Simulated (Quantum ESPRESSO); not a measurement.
**FeSb with spin–orbit coupling along several axes**

Wanted: the anisotropy energy of FeSb and its cost.

Calculated with Quantum ESPRESSO 7.5; PBE; plane waves with PseudoDojo 0.4.1 SR PBE standard potentials, then spin–orbit coupling on the fully relativistic files of the same set.

The database entry behind the starting cell differs from later determinations by our own check (0.1 to 0.3 % short, probably kX units), so it need not match the best structure at ambient conditions.

## 1. Starting point

It takes space group P6_3/mmc (No. 194, hexagonal). Conventional cell: a = 4.060 Å, b = 4.060 Å, c = 5.130 Å, α = 90.00°, β = 90.00°, γ = 120.00°. Nearest to Fe lie 2 Fe at 2.56 Å and 6 Sb at 2.67 Å. Sb has 6 Fe at 2.67 Å nearest. Farther neighbours are not listed.

The cell comes from the Crystallography Open Database.

## 2. Collinear run on scalar-relativistic files

Input file pw.in:

```
&CONTROL
  calculation = 'scf'
  prefix = 'pwscf'
  outdir = './tmp'
  pseudo_dir = './pseudo'
  disk_io = 'low'
/
&SYSTEM
  ibrav = 0
  celldm(1) = 8
  nat = 4
  ntyp = 2
  ecutwfc = 68
  nbnd = 43
  occupations = 'smearing'
  smearing = 'fd'
  degauss = 0.00367493
  nspin = 2
  starting_magnetization(1) = 0.175
  starting_magnetization(2) = 0
/
&ELECTRONS
  conv_thr = 8d-11
  electron_maxstep = 150
  mixing_beta = 0.3
/
ATOMIC_SPECIES
Fe     55.8450 Fe.upf
Sb    121.7600 Sb.upf
CELL_PARAMETERS alat
   0.9590360082476    0.0000000000000    0.0000000000000
  -0.4795180041238    0.8305495462947    0.0000000000000
   0.0000000000000    0.0000000000000    1.2117868774163
ATOMIC_POSITIONS crystal
Fe      0.0000000000    0.0000000000    0.0000000000
Fe      0.0000000000    0.0000000000    0.5000000000
Sb      0.3333333333    0.6666666667    0.2500000000
Sb      0.6666666667    0.3333333333    0.7500000000
K_POINTS automatic
6 6 6 0 0 0
```

On the command line:

```console
OMP_NUM_THREADS=1 mpirun -n 4 pw.x -nk 4 -in pw.in > pw.out
```

Numbers of over 12 decimals in the logs are rounded to 6 here.

Log:

```text
Program PWSCF v.7.5 starts

     Message from routine setup:
     using ibrav=0 with symmetry is DISCOURAGED, use correct ibrav instead

     K-points division:     npool     =       4
     Subspace diagonalization in iterative solution of the eigenvalue problem:

     G-vector sticks info
     --------------------
     sticks:   dense  smooth     PW     G-vecs:    dense   smooth      PW
     Sum        1111    1111    313                37461    37461    5859

     Using Slab Decomposition

     bravais-lattice index     =            0
     lattice parameter (alat)  =       8.0000  a.u.
     unit-cell volume          =     494.1931 (a.u.)^3
     number of atoms/cell      =            4
     number of atomic types    =            2
     number of electrons       =        62.00
     number of Kohn-Sham states=           43
     kinetic-energy cutoff     =      68.0000  Ry
     charge density cutoff     =     272.0000  Ry
     scf convergence threshold =      8.0E-11
     mixing beta               =       0.3000
     number of iterations used =            8  plain     mixing
     Exchange-correlation= PBE
                           (   1   4   3   4   0   0   0)

     celldm(1)=   8.000000  celldm(2)=   0.000000  celldm(3)=   0.000000
     celldm(4)=   0.000000  celldm(5)=   0.000000  celldm(6)=   0.000000

     crystal axes: (cart. coord. in units of alat)
               a(1) = (   0.959036   0.000000   0.000000 )
               a(2) = (  -0.479518   0.830550   0.000000 )
               a(3) = (   0.000000   0.000000   1.211787 )

     reciprocal axes: (cart. coord. in units 2 pi/alat)
               b(1) = (  1.042714  0.602011 -0.000000 )
               b(2) = (  0.000000  1.204022  0.000000 )
               b(3) = (  0.000000 -0.000000  0.825228 )

     PseudoPot. # 1 for Fe read from file:
     Fe.upf
     Pseudo is Norm-conserving + core correction, Zval = 16.0
     Generated using ONCVPSP code by D. R. Hamann
     Using radial grid of 1426 points,  6 beta functions with:
                l(1) =   0
                l(2) =   0
                l(3) =   1
                l(4) =   1
                l(5) =   2
                l(6) =   2

     PseudoPot. # 2 for Sb read from file:
     Sb.upf
     Pseudo is Norm-conserving + core correction, Zval = 15.0
     Generated using ONCVPSP code by D. R. Hamann
     Using radial grid of 1434 points,  6 beta functions with:
                l(1) =   0
                l(2) =   0
                l(3) =   1
                l(4) =   1
                l(5) =   2
                l(6) =   2

     atomic species   valence    mass     pseudopotential
     Fe               16.00    55.84500     Fe( 1.00)
     Sb               15.00   121.76000     Sb( 1.00)

     Starting magnetic structure
     atomic species   magnetization
     Fe              0.175
     Sb              0.000

     24 Sym. Ops., with inversion, found (12 have fractional translation)

   Cartesian axes

     site n.     atom                  positions (alat units)
         1        Fe     tau(   1) = (   0.0000000   0.0000000   0.0000000  )
         2        Fe     tau(   2) = (   0.0000000   0.0000000   0.6058934  )
         3        Sb     tau(   3) = (  -0.0000000   0.5536997   0.3029467  )
         4        Sb     tau(   4) = (   0.4795180   0.2768498   0.9088402  )

     number of k points=    28  Fermi-Dirac smearing, width (Ry)=  0.0037
                       cart. coord. in units 2pi/alat
        k(    1) = (   0.0000000   0.0000000   0.0000000), wk =   0.0046296
        k(    2) = (   0.0000000   0.0000000   0.1375379), wk =   0.0092593
        k(    3) = (   0.0000000   0.0000000   0.2750759), wk =   0.0092593
        k(    4) = (   0.0000000   0.0000000  -0.4126138), wk =   0.0046296
        k(    5) = (   0.0000000   0.2006703   0.0000000), wk =   0.0277778
        [... 23 further k-points ...]

     Dense  grid:    37461 G-vectors     FFT dimensions: (  45,  45,  54)

     Generating pointlists ...
     new r_m :   0.2499 (alat units)  1.9994 (a.u.) for type    1
     new r_m :   0.2604 (alat units)  2.0828 (a.u.) for type    2

     Initial potential from superposition of free atoms

     starting charge      61.9981, renormalised to      62.0000
     Starting wfcs are   38 randomized atomic wfcs +    5 random wfcs

     Self-consistent Calculation

     iteration #  1     ecut=    68.00 Ry     beta= 0.30
     Davidson diagonalization with overlap
     ethr =  1.00E-02,  avg # of iterations =  4.4

     total energy              =    -864.69897541 Ry
     estimated scf accuracy    <       1.20219727 Ry

     total magnetization       =     3.09 Bohr mag/cell
     absolute magnetization    =     3.68 Bohr mag/cell

     iteration #  2     ecut=    68.00 Ry     beta= 0.30
     Davidson diagonalization with overlap
     ethr =  1.94E-03,  avg # of iterations =  2.0

     total energy              =    -864.91604114 Ry
     estimated scf accuracy    <       1.54456479 Ry

     total magnetization       =     4.25 Bohr mag/cell
     absolute magnetization    =     4.75 Bohr mag/cell

     iteration #  3     ecut=    68.00 Ry     beta= 0.30
     Davidson diagonalization with overlap
     ethr =  1.94E-03,  avg # of iterations =  1.9

     total energy              =    -865.06888529 Ry
     estimated scf accuracy    <       0.04343000 Ry

     total magnetization       =     3.88 Bohr mag/cell
     absolute magnetization    =     4.43 Bohr mag/cell

     [... further iterations left out ...]

     iteration # 17     ecut=    68.00 Ry     beta= 0.30
     Davidson diagonalization with overlap
     ethr =  9.16E-12,  avg # of iterations =  2.2

     total energy              =    -865.08043140 Ry
     estimated scf accuracy    <          1.6E-09 Ry

     total magnetization       =     3.26 Bohr mag/cell
     absolute magnetization    =     3.99 Bohr mag/cell

     iteration # 18     ecut=    68.00 Ry     beta= 0.30
     Davidson diagonalization with overlap
     ethr =  2.62E-12,  avg # of iterations =  2.4

     total energy              =    -865.08043141 Ry
     estimated scf accuracy    <          3.8E-10 Ry

     total magnetization       =     3.26 Bohr mag/cell
     absolute magnetization    =     3.99 Bohr mag/cell

     iteration # 19     ecut=    68.00 Ry     beta= 0.30
     Davidson diagonalization with overlap
     ethr =  6.18E-13,  avg # of iterations =  2.9

     total energy              =    -865.08043141 Ry
     estimated scf accuracy    <          8.7E-11 Ry

     total magnetization       =     3.26 Bohr mag/cell
     absolute magnetization    =     3.99 Bohr mag/cell

     iteration # 20     ecut=    68.00 Ry     beta= 0.30
     Davidson diagonalization with overlap
     ethr =  1.40E-13,  avg # of iterations =  2.7

     Magnetic moment per site  (integrated on atomic sphere of radius R)
     atom   1 (R=0.250)  charge= 14.6300  magn=  1.7772
     atom   2 (R=0.250)  charge= 14.6300  magn=  1.7772
     atom   3 (R=0.260)  charge= 12.1514  magn= -0.0776
     atom   4 (R=0.260)  charge= 12.1514  magn= -0.0776

     End of self-consistent calculation

     [... lines left out ...]
     the Fermi energy is    14.7153 ev

!    total energy              =    -865.08043141 Ry
     estimated scf accuracy    <          3.2E-11 Ry
     smearing contrib. (-TS)   =      -0.00323209 Ry
     internal energy E=F+TS    =    -865.07719932 Ry

     The total energy is F=E-TS. E is the sum of the following terms:
     one-electron contribution =    -397.90563042 Ry
     hartree contribution      =     235.19590589 Ry
     xc contribution           =    -162.22743931 Ry
     ewald contribution        =    -540.14003548 Ry

     total magnetization       =     3.26 Bohr mag/cell
     absolute magnetization    =     3.99 Bohr mag/cell

     convergence has been achieved in  20 iterations

=------------------------------------------------------------------------------=
   JOB DONE.
=------------------------------------------------------------------------------=
```

The job ended after 90 s (4 MPI ranks of Arm Neoverse V2, shared host; peak memory 0.53 GiB).

Spin moment in the atom's sphere by atom:

```tsv
atom	spin moment in the atom's sphere (μB)
Fe1	1.78
Fe2	1.78
Sb3	-0.08
Sb4	-0.08
```

This step gave:

```
smearing term TS       : 0.04397 eV
magnetization          : 3.261 μB
absolute magnetization : 3.99 μB
final state            : ferromagnetic
```

## 3. One pass along [001] on 8×8×8

Each pass runs in a folder of its own that holds a copy of a collinear save from that input. The collinear spin density is turned to the axis, and its potential is diagonalised once with spin–orbit coupling on fully relativistic PseudoDojo files; the sums over occupied states, with the smearing term, are then compared.

Input file pass.in:

```
&CONTROL
  calculation = 'nscf'
  prefix = 'pwscf'
  outdir = './tmp'
  pseudo_dir = './pseudo_fr'
  disk_io = 'nowf'
/
&SYSTEM
  ibrav = 0
  celldm(1) = 8
  nat = 4
  ntyp = 2
  ecutwfc = 68
  nbnd = 82
  occupations = 'smearing'
  smearing = 'fd'
  degauss = 0.00367493
  noncolin = .true.
  lspinorb = .true.
  lforcet = .true.
  starting_magnetization(1) = 0.175
  angle1(1) = 0
  angle2(1) = 0
  starting_magnetization(2) = 0
  angle1(2) = 0
  angle2(2) = 0
/
&ELECTRONS
  conv_thr = 8d-11
  electron_maxstep = 150
  mixing_beta = 0.3
  startingpot = 'file'
  startingwfc = 'random'
  diago_thr_init = 1d-09
  diago_full_acc = .true.
/
ATOMIC_SPECIES
Fe     55.8450 Fe.upf
Sb    121.7600 Sb.upf
CELL_PARAMETERS alat
   0.9590360082476    0.0000000000000    0.0000000000000
  -0.4795180041238    0.8305495462947    0.0000000000000
   0.0000000000000    0.0000000000000    1.2117868774163
ATOMIC_POSITIONS crystal
Fe      0.0000000000    0.0000000000    0.0000000000
Fe      0.0000000000    0.0000000000    0.5000000000
Sb      0.3333333333    0.6666666667    0.2500000000
Sb      0.6666666667    0.3333333333    0.7500000000
K_POINTS automatic
8 8 8 0 0 0
```

On the command line:

```console
OMP_NUM_THREADS=1 mpirun -n 4 pw.x -nk 4 -in pass.in > pass.out
```

Log:

```text
[banner, memory and clock lines left out]
Program PWSCF v.7.5 starts

     Fixed quantization axis for GGA:     0.000000    0.000000    1.000000
     Message from routine setup:
     using ibrav=0 with symmetry is DISCOURAGED, use correct ibrav instead

     bravais-lattice index     =            0
     lattice parameter (alat)  =       8.0000  a.u.
     unit-cell volume          =     494.1931 (a.u.)^3
     number of atoms/cell      =            4
     number of atomic types    =            2
     number of electrons       =        62.00
     number of Kohn-Sham states=           82
     kinetic-energy cutoff     =      68.0000  Ry
     charge density cutoff     =     272.0000  Ry
     Exchange-correlation= PBE
                           (   1   4   3   4   0   0   0)
     Noncollinear calculation with spin-orbit

     [... lines left out ...]
     PseudoPot. # 1 for Fe read from file:
     Fe.upf
     Pseudo is Norm-conserving + core correction, Zval = 16.0

     PseudoPot. # 2 for Sb read from file:
     Sb.upf
     Pseudo is Norm-conserving + core correction, Zval = 15.0

     atomic species   valence    mass     pseudopotential
     Fe               16.00    55.84500     Fe( 1.00)
     Sb               15.00   121.76000     Sb( 1.00)

     24 Sym. Ops., with inversion, found (12 have fractional translation)

   Cartesian axes

     site n.     atom                  positions (alat units)
         1        Fe     tau(   1) = (   0.0000000   0.0000000   0.0000000  )
         2        Fe     tau(   2) = (   0.0000000   0.0000000   0.6058934  )
         3        Sb     tau(   3) = (  -0.0000000   0.5536997   0.3029467  )
         4        Sb     tau(   4) = (   0.4795180   0.2768498   0.9088402  )

     number of k points=    50  Fermi-Dirac smearing, width (Ry)=  0.0037

     Dense  grid:    37461 G-vectors     FFT dimensions: (  45,  45,  54)

     Generating pointlists ...
     new r_m :   0.2499 (alat units)  1.9994 (a.u.) for type    1
     new r_m :   0.2604 (alat units)  2.0828 (a.u.) for type    2
     Message from routine read_rhog:
     some spin components not found

 -----------
Spin angles Theta, Phi (degree) =   0.0000  0.0000
 -----------

     The potential is recalculated from file :
     [... lines left out ...]
     Starting wfcs are random

     Band Structure Calculation
     Davidson diagonalization with overlap

     ethr =  1.00E-09,  avg # of iterations = 51.7

     End of band structure calculation

------
 eband, Ef (eV) =   -741.561037        14.720343
------
     [... lines left out ...]
     the Fermi energy is    14.7203 ev
     (compare with:    14.7153 eV, computed in scf)
```

The job ended after 4.2 min (4 MPI ranks; peak memory 0.54 GiB; 17 min of CPU time).

## 4. One pass along [100] on 8×8×8

pass.in, as its differences from that of step 3:

```diff
@@ -21,6 +21,6 @@
   starting_magnetization(1) = 0.175
-  angle1(1) = 0
+  angle1(1) = 90
   angle2(1) = 0
   starting_magnetization(2) = 0
-  angle1(2) = 0
+  angle1(2) = 90
   angle2(2) = 0
```

Log:

```text
     [... lines left out ...]
Program PWSCF v.7.5 starts
     [... lines left out ...]
     number of atoms/cell      =            4
     [... lines left out ...]
     number of electrons       =        62.00
     number of Kohn-Sham states=           82
     kinetic-energy cutoff     =      68.0000  Ry
     charge density cutoff     =     272.0000  Ry
     [... lines left out ...]
     Noncollinear calculation with spin-orbit
     [... lines left out ...]
      8 Sym. Ops., with inversion, found ( 4 have fractional translation)
     [... lines left out ...]
     number of k points=   105  Fermi-Dirac smearing, width (Ry)=  0.0037
     [... lines left out ...]
Spin angles Theta, Phi (degree) =  90.0000  0.0000
     [... lines left out ...]
     the Fermi energy is    14.7195 ev
     (compare with:    14.7153 eV, computed in scf)
```

The job ended after 8.7 min (4 MPI ranks; peak memory 0.54 GiB; 35 min of CPU time).

## 5. The smearing term

The sum of energies times occupations is what pw.x prints as eband (for fewer than 100 k points). With Fermi–Dirac smearing the quantity to compare holds −TS as well, computed here from the energies and weights in the run's XML file (meV a cell, from the first axis, mesh 8×8×8):

```tsv
axis	plain sum	−TS	free energy
[001]	0.0000	0.0000	0.0000
[100]	-1.4907	0.4487	-1.0419
```

## 6. The axes together

A pass yields neither state nor moment: for the force theorem these columns are the collinear run's. Anisotropy, by row:

```tsv
way	mesh	axis	state	energy less the first axis' (meV a primitive cell)	largest spin moment (μB)	CPU time (s)
force theorem	8x8x8	[001]	ferromagnetic	0	1.777	1011
force theorem	8x8x8	[100]	ferromagnetic	-1.042	1.777	2079
```

## 7. Summary of results

- state: ferromagnetic
- largest spin moment: 1.78 μB
- easy axis of those tried, on this mesh: [100]
- energy along [100] less [001] (force theorem): -1.04 meV a primitive cell, -2.3 MJ/m³

In words: On 8×8×8, leaving out the smearing term would shift a difference by 0.45 meV, against 1.0 meV for the largest. On this mesh the moments prefer [100] among the axes tried. One mesh cannot show that the size is converged, and with itinerant moments even the sign can change with the mesh. Shape anisotropy is not included. The moments were started parallel in the primitive cell; if the crystal orders otherwise, its anisotropy is another. The cutoff lies under the 90 Ry that these files are usually run at.

[Logs and program files are shortened in this print: banners, set-up blocks, solver, clock and traceback lines can be left out without a mark of their own.]

[Logs are printed without paths, hosts, clocks, repeated set-up lines and the standing remarks that a program may print on its own settings, such as how far it seeks lower states.]

[Hosts, paths, dates, database ids (printed as entryN), source tags and the programs' standing remarks are cut or masked in the printed files.]

[Where a cell is said to come from a database of computed structures, the database is the Materials Project.]
